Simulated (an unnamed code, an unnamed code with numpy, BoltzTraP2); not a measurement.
## InP: |S| of holes against n = N_ionised, fitted and tested on a withheld row

The database entry behind the starting cell differs from later determinations by our own check (0.1 to 0.3 % short, probably kX units), so it need not match the best structure at ambient conditions.

System: InP, 1 In and 1 P in the cell, space group F-43m. Cell as run: a = 4.144, b = 4.144, c = 4.144 Å, angles 60.0, 60.0, 60.0°, 2 atoms. From the study “InP: polar coupling, polarons and model mobilities”.

Method: DFT LDA, scalar-relativistic, plane waves, PAW (unnamed code). Settings shared by all rows: cutoff 420 eV. The relaxation-time mobilities include in-scattering, computed again from the inputs after a first pass without it. The continuum model cannot tell whether a carrier traps itself on a few atoms, as holes do in many halides and oxides. Two models stand side by side: the polaron model dresses the carrier and counts polar modes alone, while the relaxation-time model keeps the bare mass and adds acoustic and impurity scattering, so their mobilities need not agree. Hellwarth's formula also reads low where kT is well under the phonon energy, by about 3kT/2ħω. These are closed-form models on parabolic, isotropic bands, good for trends.

Parabolic valleys; elastic rates added, polar scattering with in-scattering (Rode's ladder).

Computed values, one withheld:

```
n = N_ionised (cm⁻³)  |S| of holes (μV/K)
            1.000e15                 1083
            1.000e16                    ?
            1.000e17                  696
            1.000e18                  521
            1.000e19                  347
            1.000e20                  163
```

**Question.** Choose a law, fit it, and give the withheld |S| of holes (n = N_ionised = 1.000e16 cm⁻³).

**Law.** For a non-degenerate semiconductor the Seebeck coefficient moves by (k/e) ln 10 = 198 μV/K for each decade of carriers, a straight line in log10 n. Only rows with |S| over 200 μV/K (a picked bound, near the onset of degeneracy) and past any maximum of |S| are used. In symbols, S = c0 + c1 log10 n, with |S| of holes in μV/K.

**Fit.** Least squares on 4 rows: the means are 17.25 for log10 n and 661.75 for the value; the sums about the means are Sxx = 8.75 and Sxy = -1612.75. So c1 = Sxy/Sxx = -184.31 and c0 = 661.75 − c1 × 17.25 = 3841.17.

```
n = N_ionised (cm⁻³)  log10 n  computed     fit  computed − fit
            1.000e15       15      1083  1076.5             6.5
            1.000e17       17       696   707.9           -11.9
            1.000e18       18       521   523.6            -2.6
            1.000e19       19       347   339.3             7.7
```

The slope is -184 μV/K a decade, 93 % of the non-degenerate 198.

**Prediction.** At n = N_ionised = 1.000e16 cm⁻³, log10 n = 16, so the law predicts 892.2 μV/K. The computed value is 887 μV/K, 5.2 below the prediction (0.6 % of it). The row lies between fitted rows, so this is an interpolation. The miss is smaller than the rms residual of the fit, 7.9.

Wall times in the study that this comes from, which may hold more runs than are used here (LDA, InP, 2 atoms), all on 2 threads of Intel Xeon 6975P-C (Granite Rapids), shared host:

| program | run | k-mesh | cutoff | dense mesh | runs | wall time |
| --- | --- | --- | --- | --- | --- | --- |
| unnamed code | SCF | 6×6×6 | 420 eV | – | 1 | 0.57 s |
| unnamed code | SCF | 10×10×10 | 420 eV | – | 2 | 1.7 s each |
| unnamed code | SCF, dense-mesh levels and bands, from a saved state | 10×10×10 | 420 eV | 20×20×20 | 1 | 5.3 s |
| unnamed code | SCF and states at listed k-points, from a saved state | 10×10×10 | 420 eV | – | 1 | 3.8 s |
| BoltzTraP2 | BoltzTraP2 interpolation and integration | – | – | 20×20×20 | 1 | 11 s |
| unnamed code | SCF and states at listed k-points | 8×8×8 | 420 eV | – | 4 | 1.5 to 2.9 s each |
| unnamed code | relaxation of atoms and states at listed k-points | 8×8×8 | 420 eV | – | 2 | 5.5 to 6.6 s each |
| unnamed code | DFPT phonons | 10×10×10 | 420 eV | – | 1 | 39 s |

[Launcher and loader lines and one remark on files are left out of these logs.]

[Logs are printed without paths, hosts, clocks, repeated set-up lines and the standing remarks that a program may print on its own settings, such as how far it seeks lower states.]

[Hosts, paths, dates, database ids (printed as entryN), source tags and the programs' standing remarks are cut or masked in the printed files.]
